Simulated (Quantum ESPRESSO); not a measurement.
## BaFeO3: orders under uniaxial strain

How does uniaxial strain change the magnetic state of BaFeO3?

Program: Quantum ESPRESSO 7.5. Level of theory: PBE; plane waves with GBRV 1.5 PBE potentials, no spin-orbit coupling. Results are calculated unless marked as measured.

The database entry behind the starting cell differs from later determinations by our own check (an axis about 1.3 % long against later determinations), so it need not match the best structure at ambient conditions.

## 1. The structure

The structure is cubic, space group Pm-3m (No. 221). The conventional cell has a = 4.020 Å, b = 4.020 Å, c = 4.020 Å, α = 90.00°, β = 90.00°, γ = 90.00°. Nearest to Ba lie 12 O at 2.84 Å. Nearest to Fe lie 6 O at 2.01 Å. Nearest to O lie 2 Fe at 2.01 Å and 4 Ba at 2.84 Å. Farther neighbours and most contacts between anions are not listed.

As a file:

```cif
data_structure
_symmetry_space_group_name_H-M 'Pm-3m'
_symmetry_Int_Tables_number 221
_cell_length_a 4.0200
_cell_length_b 4.0200
_cell_length_c 4.0200
_cell_angle_alpha 90.000
_cell_angle_beta 90.000
_cell_angle_gamma 90.000
_cell_volume 64.96
loop_
_atom_site_label
_atom_site_type_symbol
_atom_site_symmetry_multiplicity
_atom_site_Wyckoff_symbol
_atom_site_fract_x
_atom_site_fract_y
_atom_site_fract_z
_atom_site_occupancy
Ba1 Ba 1 a 0.00000 0.00000 0.00000 1
Fe1 Fe 1 b 0.50000 0.50000 0.50000 1
O1 O 3 c 0.50000 0.50000 0.00000 1
```

The cell comes from the Crystallography Open Database.

## 2. Factor along z 0.94, ferro +

Lengths along Cartesian z scale by the factor. Atoms keep their fractional places. Seeded atoms are those given a starting moment.

Contents of pw.in:

```
&CONTROL
  calculation = 'scf'
  prefix = 'pwscf'
  outdir = './tmp'
  pseudo_dir = './pseudo'
  disk_io = 'nowf'
  tprnfor = .true.
  tstress = .true.
/
&SYSTEM
  ibrav = 0
  nat = 5
  ntyp = 3
  ecutwfc = 40
  ecutrho = 280
  nbnd = 33
  occupations = 'smearing'
  smearing = 'fd'
  degauss = 0.00367493
  nspin = 2
  starting_magnetization(1) = 0
  starting_magnetization(2) = 0.25
  starting_magnetization(3) = 0
/
&ELECTRONS
  conv_thr = 1d-08
  electron_maxstep = 150
  mixing_beta = 0.3
/
ATOMIC_SPECIES
Ba    137.3270 ba_pbe_v1.uspp.F.UPF
Fe     55.8450 fe_pbe_v1.5.uspp.F.UPF
O      15.9990 o_pbe_v1.2.uspp.F.UPF
CELL_PARAMETERS bohr
   7.5966990210    0.0000000000    0.0000000000
   0.0000000000    7.5966990210    0.0000000000
   0.0000000000    0.0000000000    7.1408970797
ATOMIC_POSITIONS crystal
Ba      0.0000000000    0.0000000000    0.0000000000
Fe      0.5000000000    0.5000000000    0.5000000000
O       0.5000000000    0.5000000000    0.0000000000
O       0.0000000000    0.5000000000    0.5000000000
O       0.5000000000    0.0000000000    0.5000000000
K_POINTS automatic
6 6 6 0 0 0
```

Command:

```sh
OMP_NUM_THREADS=1 mpirun -n 2 pw.x -nk 2 -in pw.in > pw.out
```

What it wrote:

```text
Program PWSCF v.7.5 starts

     Message from routine setup:
     using ibrav=0 with symmetry is DISCOURAGED, use correct ibrav instead

     K-points division:     npool     =       2
     Subspace diagonalization in iterative solution of the eigenvalue problem:

     bravais-lattice index     =            0
     lattice parameter (alat)  =       7.5967  a.u.
     unit-cell volume          =     412.1000 (a.u.)^3
     number of atoms/cell      =            5
     number of atomic types    =            3
     number of electrons       =        44.00
     number of Kohn-Sham states=           33
     kinetic-energy cutoff     =      40.0000  Ry
     charge density cutoff     =     280.0000  Ry
     scf convergence threshold =      1.0E-08
     mixing beta               =       0.3000
     number of iterations used =            8  plain     mixing
     Exchange-correlation= SLA  PW   PBE  PBE
                           (   1   4   3   4   0   0   0)

     celldm(1)=   7.596699  celldm(2)=   0.000000  celldm(3)=   0.000000
     celldm(4)=   0.000000  celldm(5)=   0.000000  celldm(6)=   0.000000

     crystal axes: (cart. coord. in units of alat)
               a(1) = (   1.000000   0.000000   0.000000 )
               a(2) = (   0.000000   1.000000   0.000000 )
               a(3) = (   0.000000   0.000000   0.940000 )

     reciprocal axes: (cart. coord. in units 2 pi/alat)
               b(1) = (  1.000000  0.000000  0.000000 )
               b(2) = (  0.000000  1.000000  0.000000 )
               b(3) = (  0.000000  0.000000  1.063830 )

     PseudoPot. # 1 for Ba read from file:
     ba_pbe_v1.uspp.F.UPF
     Pseudo is Ultrasoft + core correction, Zval = 10.0

     PseudoPot. # 2 for Fe read from file:
     fe_pbe_v1.5.uspp.F.UPF
     Pseudo is Ultrasoft + core correction, Zval = 16.0

     PseudoPot. # 3 for O  read from file:
     o_pbe_v1.2.uspp.F.UPF
     Pseudo is Ultrasoft + core correction, Zval =  6.0

     atomic species   valence    mass     pseudopotential
     Ba               10.00   137.32700     Ba( 1.00)
     Fe               16.00    55.84500     Fe( 1.00)
     O                 6.00    15.99900     O ( 1.00)

     Starting magnetic structure
     atomic species   magnetization
     Ba              0.000
     Fe              0.250
     O               0.000

     16 Sym. Ops., with inversion, found

   Cartesian axes

     site n.     atom                  positions (alat units)
         1        Ba     tau(   1) = (   0.0000000   0.0000000   0.0000000  )
         2        Fe     tau(   2) = (   0.5000000   0.5000000   0.4700000  )
         3        O      tau(   3) = (   0.5000000   0.5000000   0.0000000  )
         4        O      tau(   4) = (   0.0000000   0.5000000   0.4700000  )
         5        O      tau(   5) = (   0.5000000   0.0000000   0.4700000  )

     number of k points=    40  Fermi-Dirac smearing, width (Ry)=  0.0037
                       cart. coord. in units 2pi/alat
        k(    1) = (   0.0000000   0.0000000   0.0000000), wk =   0.0046296
        k(    2) = (   0.0000000   0.0000000   0.1773050), wk =   0.0092593
        k(    3) = (   0.0000000   0.0000000   0.3546099), wk =   0.0092593
        k(    4) = (   0.0000000   0.0000000  -0.5319149), wk =   0.0046296
        k(    5) = (   0.0000000   0.1666667   0.0000000), wk =   0.0185185
        [... 35 further k-points ...]

     Dense  grid:    32583 G-vectors     FFT dimensions: (  45,  45,  40)

     Smooth grid:    14041 G-vectors     FFT dimensions: (  32,  32,  30)

     Check: negative core charge=   -0.000020
     Generating pointlists ...
     new r_m :   0.2831 (alat units)  2.1504 (a.u.) for type    1
     new r_m :   0.1939 (alat units)  1.4728 (a.u.) for type    2
     new r_m :   0.1939 (alat units)  1.4728 (a.u.) for type    3

     Initial potential from superposition of free atoms

     starting charge      42.9850, renormalised to      44.0000

     negative rho (up, down):  4.820E-02 4.822E-02
     Starting wfcs are   38 randomized atomic wfcs

     Self-consistent Calculation

     iteration #  1     ecut=    40.00 Ry     beta= 0.30
     Davidson diagonalization with overlap
     ethr =  1.00E-02,  avg # of iterations =  5.5

     negative rho (up, down):  4.657E-02 4.660E-02

     total energy              =    -417.39671012 Ry
     estimated scf accuracy    <       1.25429029 Ry

     total magnetization       =     4.00 Bohr mag/cell
     absolute magnetization    =     4.07 Bohr mag/cell

     iteration #  2     ecut=    40.00 Ry     beta= 0.30
     Davidson diagonalization with overlap
     ethr =  2.85E-03,  avg # of iterations =  2.0

     negative rho (up, down):  4.619E-02 4.619E-02

     total energy              =    -417.12977314 Ry
     estimated scf accuracy    <       6.43059498 Ry

     total magnetization       =     1.94 Bohr mag/cell
     absolute magnetization    =     1.95 Bohr mag/cell

     [... further iterations left out ...]

     iteration # 13     ecut=    40.00 Ry     beta= 0.30
     Davidson diagonalization with overlap
     ethr =  1.00E-09,  avg # of iterations =  1.6

     negative rho (up, down):  4.304E-02 4.289E-02

     total energy              =    -417.78123755 Ry
     estimated scf accuracy    <       0.00000002 Ry

     total magnetization       =     3.82 Bohr mag/cell
     absolute magnetization    =     3.88 Bohr mag/cell

     iteration # 14     ecut=    40.00 Ry     beta= 0.30
     Davidson diagonalization with overlap
     ethr =  4.93E-11,  avg # of iterations =  2.0

     negative rho (up, down):  4.304E-02 4.288E-02

     Magnetic moment per site  (integrated on atomic sphere of radius R)
     atom   1 (R=0.283)  charge=  6.7065  magn=  0.0146
     atom   2 (R=0.194)  charge= 12.7677  magn=  2.8828
     atom   3 (R=0.194)  charge=  5.2002  magn=  0.2031
     atom   4 (R=0.194)  charge=  5.1622  magn=  0.1708
     atom   5 (R=0.194)  charge=  5.1622  magn=  0.1708

     End of self-consistent calculation

     [... lines left out ...]
     the Fermi energy is    11.1756 ev

!    total energy              =    -417.78123757 Ry
     estimated scf accuracy    <          5.8E-10 Ry
     smearing contrib. (-TS)   =      -0.00051702 Ry
     internal energy E=F+TS    =    -417.78072055 Ry

     The total energy is F=E-TS. E is the sum of the following terms:
     one-electron contribution =    -202.73151578 Ry
     hartree contribution      =     127.54467931 Ry
     xc contribution           =     -78.95032214 Ry
     ewald contribution        =    -263.64356195 Ry

     total magnetization       =     3.82 Bohr mag/cell
     absolute magnetization    =     3.88 Bohr mag/cell

     convergence has been achieved in  14 iterations

     negative rho (up, down):  4.304E-02 4.288E-02

     Forces acting on atoms (cartesian axes, Ry/au):

     atom    1 type  1   force =     0.00000000    0.00000000    0.00000000
     atom    2 type  2   force =     0.00000000    0.00000000    0.00000000
     atom    3 type  3   force =     0.00000000    0.00000000    0.00000000
     atom    4 type  3   force =     0.00000000    0.00000000    0.00000000
     atom    5 type  3   force =     0.00000000    0.00000000    0.00000000

     Total force =     0.000000     Total SCF correction =     0.000000

     Computing stress (Cartesian axis) and pressure

     negative rho (up, down):  4.304E-02 4.288E-02
          total   stress  (Ry/bohr**3)                   (kbar)     P=       43.29
   0.00011287   0.00000000   0.00000000           16.60        0.00        0.00
   0.00000000   0.00011287   0.00000000            0.00       16.60        0.00
   0.00000000   0.00000000   0.00065718            0.00        0.00       96.68

=------------------------------------------------------------------------------=
   JOB DONE.
=------------------------------------------------------------------------------=
```

Wall time 90 s (2 MPI ranks of Arm Neoverse N1, shared host); peak memory 0.44 GiB; 3 min of CPU time.

Spin moment in the atom's sphere by atom:

```tsv
atom	spin moment in the atom's sphere (μB)
Ba1	0.01
Fe2	2.88
O3	0.20
O4	0.17
O5	0.17
```

Numbers from this step:

| Quantity | Value |
| --- | --- |
| smearing term TS | 0.007034 eV |
| pressure | 4.330 GPa |
| magnetization | 3.821 μB |
| absolute magnetization | 3.882 μB |
| final state | ferromagnetic |

## 3. Factor along z 0.94, no spin polarisation

Changes to pw.in since step 2:

```diff
@@ -15,3 +15,3 @@
   ecutrho = 280
-  nbnd = 33
+  nbnd = 31
   occupations = 'smearing'
@@ -19,6 +19,2 @@
   degauss = 0.00367493
-  nspin = 2
-  starting_magnetization(1) = 0
-  starting_magnetization(2) = 0.25
-  starting_magnetization(3) = 0
 /
```

What it wrote:

```text
     [... lines left out ...]
Program PWSCF v.7.5 starts
     [... lines left out ...]
     number of atoms/cell      =            5
     [... lines left out ...]
     number of electrons       =        44.00
     number of Kohn-Sham states=           31
     kinetic-energy cutoff     =      40.0000  Ry
     charge density cutoff     =     280.0000  Ry
     scf convergence threshold =      1.0E-08
     [... lines left out ...]
     16 Sym. Ops., with inversion, found
     [... lines left out ...]
     number of k points=    40  Fermi-Dirac smearing, width (Ry)=  0.0037
     [... lines left out ...]
     iteration # 13     ecut=    40.00 Ry     beta= 0.30
     [... lines left out ...]
     the Fermi energy is    11.1866 ev
!    total energy              =    -417.70428687 Ry
     estimated scf accuracy    <          8.9E-10 Ry
     smearing contrib. (-TS)   =      -0.00565209 Ry
     [... lines left out ...]
     convergence has been achieved in  13 iterations
     [... lines left out ...]
     Total force =     0.000000     Total SCF correction =     0.000000
     [... lines left out ...]
          total   stress  (Ry/bohr**3)                   (kbar)     P=      -27.97
     [... lines left out ...]
```

Wall time 43 s (2 MPI ranks); peak memory 0.39 GiB; 86 s of CPU time.

Numbers from this step:

* smearing term TS: 0.07690 eV
* pressure: -2.796 GPa
* final state: non-magnetic (no spin polarisation)

## 4. Factor along z 1.06, ferro +

Changes to pw.in since step 3:

```diff
@@ -15,3 +15,3 @@
   ecutrho = 280
-  nbnd = 31
+  nbnd = 33
   occupations = 'smearing'
@@ -19,2 +19,6 @@
   degauss = 0.00367493
+  nspin = 2
+  starting_magnetization(1) = 0
+  starting_magnetization(2) = 0.25
+  starting_magnetization(3) = 0
 /
@@ -32,3 +36,3 @@
    0.0000000000    7.5966990210    0.0000000000
-   0.0000000000    0.0000000000    7.1408970797
+   0.0000000000    0.0000000000    8.0525009623
 ATOMIC_POSITIONS crystal
```

What it wrote:

```text
     [... lines left out ...]
Program PWSCF v.7.5 starts
     [... lines left out ...]
     number of atoms/cell      =            5
     [... lines left out ...]
     number of electrons       =        44.00
     number of Kohn-Sham states=           33
     kinetic-energy cutoff     =      40.0000  Ry
     charge density cutoff     =     280.0000  Ry
     scf convergence threshold =      1.0E-08
     [... lines left out ...]
     16 Sym. Ops., with inversion, found
     [... lines left out ...]
     number of k points=    40  Fermi-Dirac smearing, width (Ry)=  0.0037
     [... lines left out ...]
     iteration # 15     ecut=    40.00 Ry     beta= 0.30
     [... lines left out ...]
     Magnetic moment per site  (integrated on atomic sphere of radius R)
     atom   1 (R=0.292)  charge=  6.8655  magn=  0.0088
     atom   2 (R=0.206)  charge= 13.0422  magn=  3.1325
     atom   3 (R=0.206)  charge=  5.3756  magn=  0.1430
     atom   4 (R=0.206)  charge=  5.4008  magn=  0.2017
     atom   5 (R=0.206)  charge=  5.4008  magn=  0.2017
     [... lines left out ...]
     the Fermi energy is     9.1571 ev
!    total energy              =    -417.76833724 Ry
     estimated scf accuracy    <          2.4E-09 Ry
     smearing contrib. (-TS)   =      -0.00084709 Ry
     [... lines left out ...]
     total magnetization       =     4.01 Bohr mag/cell
     absolute magnetization    =     4.09 Bohr mag/cell
     convergence has been achieved in  15 iterations
     [... lines left out ...]
     Total force =     0.000000     Total SCF correction =     0.000000
     [... lines left out ...]
          total   stress  (Ry/bohr**3)                   (kbar)     P=     -100.51
     [... lines left out ...]
```

The job ended after 1.9 min (2 MPI ranks; peak memory 0.47 GiB; 3.7 min of CPU time).

Numbers from this step:

```
smearing term TS       : 0.01153 eV
pressure               : -10.05 GPa
magnetization          : 4.009 μB
absolute magnetization : 4.088 μB
final state            : ferromagnetic
largest moment         : 3.132 μB
```

## 5. Trends

The runs not shown differ from these in the moved quantity alone.

States, by row:

```tsv
c axis	ferro +	no spin polarisation
0.94	ferromagnetic	non-magnetic
0.97	ferromagnetic	non-magnetic
1	ferromagnetic	non-magnetic
1.03	ferromagnetic	non-magnetic
1.06	ferromagnetic	non-magnetic
```

Largest site moment, ferro + against c axis:

```tsv
c axis (factor)	largest site moment, ferro + (μB)
0.9400	2.88
0.9700	2.96
1.0000	3.04
1.0300	3.10
1.0600	3.13
```

The energy less that of the parallel start, no spin polarisation by c axis:

```tsv
c axis (factor)	energy less that of the parallel start, no spin polarisation (meV a seeded atom)
0.9400	1047
0.9700	1163
1.0000	1249
1.0300	1310
1.0600	1349
```

Table of energy over the lowest by c axis; values in meV an atom:

```tsv
c axis (factor)	ferro +	no spin polarisation
0.9400	12.7	222
0.9700	0	233
1.0000	4.72	254
1.0300	21.6	284
1.0600	47.8	318
```

## 6. Results

| Item | Value |
| --- | --- |
| moment, parallel start | 2.88 to 3.13 μB |
| states met from these starts | ferromagnetic |

In words: The moment of the parallel start goes from 2.88 μB at 0.94 to 3.13 μB at 1.06. The net moment of the cell goes from 3.82 to 4.01 μB. The radius of the spheres follows the nearest distance, so part of the change of the site moments is the spheres'. Only a parallel start was run beside the spinless one, so opposed or spiral orders, which may lie lower, are not probed. No Hubbard term acts here. In such compounds local and semilocal functionals without one often delocalise the d electrons, and can shrink or lose moments and miss the size, sign and order of the couplings.

[Logs and program files are shortened in this print: banners, set-up blocks, solver, clock and traceback lines can be left out without a mark of their own.]

[Logs are printed without paths, hosts, clocks, repeated set-up lines and the standing remarks that a program may print on its own settings, such as how far it seeks lower states.]

[Hosts, paths, dates, database ids (printed as entryN), source tags and the programs' standing remarks are cut or masked in the printed files.]

[Where a cell is said to come from a database of computed structures, the database is the Materials Project.]
